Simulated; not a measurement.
# V_Mg (−1) in a 60-atom cell of Li6MgBr8 (Fm-3m), part 2 of 2

Aim: the structure, spin and electronic states of V_Mg in Li6MgBr8 (Fm-3m) with charge −1. The model is a cell of 60 host atoms with 1 Mg taken out.

Plane-wave PAW DFT, PBEsol; relaxation and single points of a defect supercell at fixed charge in a uniform background.

So far. Step 2 (Relaxation, PBEsol): After 60 cycles the residual stands at 0.0073, against 0.19 at cycle 31 and a least value of 0.0073. The cap of 60 cycles in the input ended the loop.

## 4. Levels and charges at this geometry

Level of this step: plane-wave PAW DFT, PBEsol; single point of a charged defect supercell on the structure relaxed with PBEsol.

The relaxed structure is kept and the sampling changed to a 2×2×2 shifted mesh. This run also reports how far each state near the gap is spread, and the spin density at the nuclei.

The sampling is now a 2×2×2 shifted mesh.

qm1_M1.point/input.yaml reads:

```yaml
crystal:
  checkpoint: "../qm1_M1.relax_smeared.run"
  host: checkpoint
total_charge: -1
basis:
  ecutwfc: 420
  xc_grid: 2
hamiltonian:
  xc: pbesol
kpoints:
  mp_grid: { grid: [2, 2, 2], shift: [0.5, 0.5, 0.5] }
magnetization:
  spin_polarized: true
  initial_magnetization: 1
  spin_locking: { lock_magnetization: hard }
scf:
  occupations: { method: fermi_dirac, width: 0.01 }
  max_iter: 60
output:
  forces: true
  eigenvalues: true
  charged_corrections:
    epsilon: 3.52
    static_epsilon: 11.03
    defect_position: [0.5, 0.0, 0.5]
  eigenstates: { localisation: true }
  populations: true
  efg: {}
checkpoint:
  read: "../qm1_M1.relax_smeared.run"
  write: "../qm1_M1.point.run"
  compress: false
  write_wavefunctions: false
  write_every: 100000
```

The run is started by

```console
> dft run input.yaml --threads 4 --pin off --max-ram 7536MiB --backend cpu --events-out ev --progress --plain --runs-dir out
```

Numbers of over 12 decimals in the logs are rounded to 6 here.

Log:

```text
[...]
crystal.checkpoint: the structure is that of <dir>, a `relax` run, at its step 4: its result, under pbesol at a charge of -1 e; 59 atoms read, 0 with a starting moment; crystal.structure_sha256 for this input is
[...]
Crystal: 59 atoms, lattice volume = 1276.281 Å³
Basis set: ecut = 420 eV, 24885 PW (Γ), exchange–correlation on 150×150×150 points (8 copies of the dense FFT grid, shifted against one another)
Bands: 223, of which v1, the nominal top of the filled ones, is band 164 counted from 1 (163 counted from 0)
Symmetry: 1 space group operations
[...]
k-points: 4 of 8 (time reversal used)
[...]
Stability of the state it starts from, as read at its close in the collinear treatment: not read negative (Ritz values of 1 − χ₀K, real part plus size of imaginary part, from 1.0 to 1.1, by its mixing steps under no symmetry); [...]
Starting moments: Σ|m| = 1 μB on 59 of 59 sites; this step starts from the density that it was given
[...]
iter 1 solved again at ethr=1.21e-6 eV; its pass at ethr=3.10e-3 eV (dr2=3.95e-3 eV) is discarded
SCF iter   1: F=—  HF=-98259.065228 eV  |F-HF|=—  |Δ(HF+E_count)|=         —  Δρ=3.64e-4 (↑1.16e-4 ↓3.64e-4)  dr2=1.67e-3  dr2_m=4.64e-4  M=1.000 μB ∫|m|=1.056 μB  β_m=0.30  ethr=1.21e-6  ⟨swp⟩=10.5  Hψ=17362  notcnv=0  defer=108
[...]
spin=Collinear: Kerker preconditioning applied to the charge; magnetization (m = ρ↑ − ρ↓) channel mixes plain (no charge-response kernel on spin).
SCF iter   2: F=—  HF=-98259.065241 eV  |F-HF|=—  |Δ(HF+E_count)|=   1.30e-5  Δρ=2.69e-4 (↑8.95e-5 ↓2.69e-4)  dr2=1.05e-3  dr2_m=2.50e-4  M=1.000 μB ∫|m|=1.056 μB  β_m=0.65  ethr=5.09e-7  ⟨swp⟩=1.5  Hψ=2076  notcnv=0  defer=87
[...]
SCF iter  10: F=-98259.063870 eV  HF=-98259.063870 eV  |F-HF|=1.42e-8  |Δ(HF+E_count)|=   5.71e-8  Δρ=7.28e-7 (↑2.45e-7 ↓7.28e-7)  dr2=2.64e-8  dr2_m=1.45e-9  M=1.000 μB ∫|m|=1.056 μB  ethr=3.06e-11  ⟨swp⟩=21.0  Hψ=10628  notcnv=0
SCF 1 converged in 10 iterations: F = -98259.063870 eV  dr2 = 2.64e-8
[...]
SCF converged after 10 iterations
[...]
Magnetization: 1.0000 μB (164.0000 up, 163.0000 down)
Absolute magnetization: 1.0439 μB (∫|ρ↑−ρ↓|, with the PAW one-centre terms)
[...]
Per-site moments (μB) at R_I (Å): [(-0.000425674, 1.079783), (-5.591389276444506e-5, 1.111262), (-0.000425147, 1.079711), [... 56 left out ...]
Free energy (F): -98259.063870 eV
[...]
Internal energy: -98259.049959 eV  (E = F + TS)
E sigma→0 (E₀):  -98259.056914 eV
Entropy (-TS):   -0.013911 eV (-0.236 meV/atom)
Fermi energy:    2.469448 (↑ 4.951217, ↓ 2.469448) eV
[...]
--- Forces (eV/Å), atoms counted from 1 ---
  atom   1  Li     0.00078910    -0.00434841    -0.00074521
  atom   2  Li    -0.00256786    -0.00152932     0.00235379
  atom   3  Li    -0.00194350     0.00480433     0.00031458
  [... 3 atoms left out ...]
  atom   7  Li     0.00420670    -0.00107494     0.00040642
  [... 4 atoms left out ...]
  atom  12  Li     0.00142094     0.00196763     0.00044136
  [... 11 atoms left out ...]
  atom  24  Li     0.00240766    -0.00216844    -0.00044435
  [... 13 atoms left out ...]
  atom  38  Br    -0.00342843     0.00214864    -0.00483653
  [... 1 atom left out ...]
  atom  40  Br    -0.00212685     0.00415220     0.00280558
  [... 5 atoms left out ...]
  atom  46  Br     0.00138241    -0.00383042    -0.00370319
  [... 3 atoms left out ...]
  atom  50  Br     0.00361207     0.00286667    -0.00351714
  [... 3 atoms left out ...]
  atom  54  Br    -0.00262747    -0.00259111     0.00446759
  [... 4 atoms left out ...]
  atom  59  Br     0.00431225    -0.00188771     0.00460878
  max |Σ_I F_I| component: 9.00e-6 eV/Å
--- PAW observables at the nuclei: V_zz in 10²¹ V/m², potentials from the cell's mean, atoms counted from 1 ---
  [... 4 lines on atoms farther from the defect left out ...]
  atom   3  Li V_zz =    +0.025473   η = 0.5000   by run symmetry: allowed
            electrostatic potential = -165.738287 V   contact ρ = 92.819895 e/Å³   contact ρ_s (e/Å³): all electrons -0.001592, valence -0.001566
  [... 6 lines on atoms farther from the defect left out ...]
  atom   7  Li V_zz =    +0.025263   η = 0.5019   by run symmetry: allowed
[...]
atom  12  Li V_zz =    +0.025101   η = 0.5080   by run symmetry: allowed
[...]
atom  24  Li V_zz =    +0.024806   η = 0.5644   by run symmetry: allowed
[...]
atom  38  Br V_zz =    -0.718211   η = 0.0724   by run symmetry: allowed
[...]
atom  40  Br V_zz =    -0.700169   η = 0.0776   by run symmetry: allowed
[...]
atom  46  Br V_zz =    -0.812351   η = 0.0680   by run symmetry: allowed
[...]
atom  50  Br V_zz =    -0.360472   η = 0.0422   by run symmetry: allowed
[...]
atom  54  Br V_zz =    -0.242247   η = 0.0521   by run symmetry: allowed
[...]
atom  59  Br V_zz =    -0.761725   η = 0.0699   by run symmetry: allowed
[...]
--- Charged-cell corrections in eV (Makov–Payne, q = -1.000 e, ε = 3.520 of the electrons, 11.030 with the ions) ---
[...]
E_corr1          = +0.535018  (monopole, q²α_M/2εL)
  F Makov-Payne    = n/a  (the rows are of the electrons' constant alone; dft place-levels tells what screens the charge)
[...]
--- Band table (eV; the first three rows and the last of 8) ---
[...]
[... further k-points left out ...]
--- Löwdin populations: 59 sites ---
  site symbol       q [e]    m [muB]
     0     Li      2.3935    -0.0007
     1     Li      2.4010    -0.0001
     2     Li      2.3936    -0.0007
  [... 3 atoms left out ...]
     6     Li      2.3936    -0.0007
  [... 4 atoms left out ...]
    11     Li      2.3933    -0.0007
  [... 11 atoms left out ...]
    23     Li      2.3931    -0.0006
  [... 13 atoms left out ...]
    37     Br      7.4958     0.1343
  [... 1 atom left out ...]
    39     Br      7.4956     0.1345
  [... 5 atoms left out ...]
    45     Br      7.4965     0.1334
  [... 3 atoms left out ...]
    49     Br      7.4937     0.1373
  [... 3 atoms left out ...]
    53     Br      7.4928     0.1385
  [... 4 atoms left out ...]
    58     Br      7.4961     0.1339
  spilling = 0.007141 (of n_electrons = 327.000000)
```

Wall time 98 s (4 threads of Intel Xeon 6975P-C (Granite Rapids), shared host); peak memory 5.4 GiB.

Under PBEsol at a 2×2×2 shifted mesh the largest force component on this structure is 0.01 eV/Å.

States next to the filling edge at the first k-point, on the run's own zero (eigenstates.tsv). The participation number counts the atoms that a state is spread over, of 59; bands count from 0.

```tsv
spin	band	energy (eV)	occupation	participation	largest share on	share
down	158	2.073	1.00	32.7	Br28	0.04
down	159	2.220	1.00	9.5	Br50	0.13
down	160	2.387	1.00	11.1	Br50	0.18
down	161	2.390	1.00	11.0	Br46	0.15
down	162	2.469	0.51	7.0	Br40	0.19
down	163	2.470	0.48	7.0	Br54	0.25
down	164	7.582	0.00	34.9	Mg25	0.07
down	165	7.966	0.00	56.1	Li9	0.02
down	166	8.069	0.00	41.2	Mg25	0.06
down	167	8.388	0.00	10.6	Mg27	0.20
down	168	8.389	0.00	10.6	Mg26	0.26
up	158	2.058	1.00	32.4	Br34	0.04
up	159	2.092	1.00	11.0	Br38	0.12
up	160	2.281	1.00	14.0	Br54	0.15
up	161	2.285	1.00	13.7	Br40	0.13
up	162	2.319	1.00	9.3	Br50	0.21
up	163	2.321	1.00	9.2	Br46	0.17
up	164	7.576	0.00	34.8	Mg25	0.07
up	165	7.963	0.00	56.2	Li9	0.02
up	166	8.065	0.00	41.4	Mg25	0.06
up	167	8.383	0.00	10.6	Mg27	0.20
up	168	8.384	0.00	10.6	Mg26	0.26
```

Valence electrons by atom (Löwdin), nearest atoms first, with the excess over far atoms of the same element, which can also hold differences between inequivalent host sites (the log counts sites from 0):

```tsv
atom	distance from the centre (Å)	electrons	excess
Br54	2.72	7.493	-0.065
Br46	2.74	7.496	-0.061
Br38	2.74	7.496	-0.062
Br50	2.74	7.494	-0.064
Br59	2.74	7.496	-0.062
Br40	2.74	7.496	-0.062
Li24	3.69	2.393	-0.008
Li3	3.69	2.394	-0.007
```

The largest moments in the atoms' spheres: Br54 0.10, Br50 0.10, Br40 0.09, Br38 0.09, Br59 0.09, Br46 0.09 μB.

Contact couplings A = (2/3) μ0 ge μB gN μN ρs / (2S h), for each element's most abundant magnetic isotope:

```tsv
atom	isotope	distance from the centre (Å)	contact spin density (e/Å³)	A (MHz)
Br58	79Br	6.08	0.0168	2.8
Br44	79Br	6.09	0.0168	2.8
Br42	79Br	6.08	0.0168	2.8
Br39	79Br	6.09	0.0168	2.8
Br48	79Br	6.09	0.0165	2.7
Br51	79Br	6.09	0.0165	2.7
Br55	79Br	6.10	0.0164	2.7
Br45	79Br	6.09	0.0164	2.7
Br52	79Br	6.09	0.0164	2.7
Br56	79Br	6.09	0.0163	2.7
```

From the caveats of place-levels on the PBEsol run of this state at a 2×2×2 shifted mesh, each cut to its opening words:

- charge −1 (1 μB): it parts from the run at its places by a charge that spreads by about 2.1 Å along one vector (1.9 Å or more is wide), by the spins about the atoms, where the [...]

## 5. Outcome

```json
{
  "charge": "−1",
  "total moment": "1.00 μB, locked in the input",
  "energy gained in the first finished relaxation of this state as set up": "0.48 eV, from the randomly displaced start",
  "largest displacement from the ideal sites": "0.14 Å",
  "atoms nearest to the centre": "Br 2.72, Br 2.74, Br 2.74, Br 2.74, Br 2.74, Br 2.74 Å",
  "correction by place-levels, image charge and alignment (PBEsol)": "0.37 eV",
  "states at the filling edge": "filled in part",
  "largest moment in an atom's sphere": "0.10 μB on Br54; 5 others come within a tenth of that"
}
```

**Reading.** At charge −1 the cell relaxes by 0.48 eV from its start (a figure that depends in part on that start) in its first finished relaxation; after the last one (PBEsol) atoms stand up to 0.14 Å from the ideal sites. place-levels (PBEsol) holds charge −1 at 1 μB, and puts (0/−1) at 0.38 eV and (−1/−2) at 0.83 eV above the valence top, with a gap of 4.68 eV. The energy fell by 0.479 eV from the randomly displaced start; against the sites as typed, Li24 ends farthest off, by 0.14 Å, once the mean shift is taken out. Against a neutral run at the same places, place-levels reads the difference in charge as wide (2.14 Å where it is widest against the cell, wide from 1.88 Å); the carrier so read can be that of either run. Under PBEsol at a 2×2×2 shifted mesh, some levels at the filling edge are filled in part, under a smearing of 0.01 eV. Fixed occupations did not converge here, and a width of 0.01 eV did. What this leaves open: PBEsol makes the gap too small and tends to spread out bound carriers.

[Logs are printed without paths, hosts, clocks, repeated set-up lines and the standing remarks that a program may print on its own settings, such as how far it seeks lower states.]

[Hosts, paths, dates, database ids (printed as entryN), source tags and the programs' standing remarks are cut or masked in the printed files.]

[A defect's name tells the site on which it was built; relaxed atoms can leave that site.]

[For some hosts the program warned that the k-mesh of the response run may be too coarse for force constants and the static dielectric constant; such warnings are not shown here.]
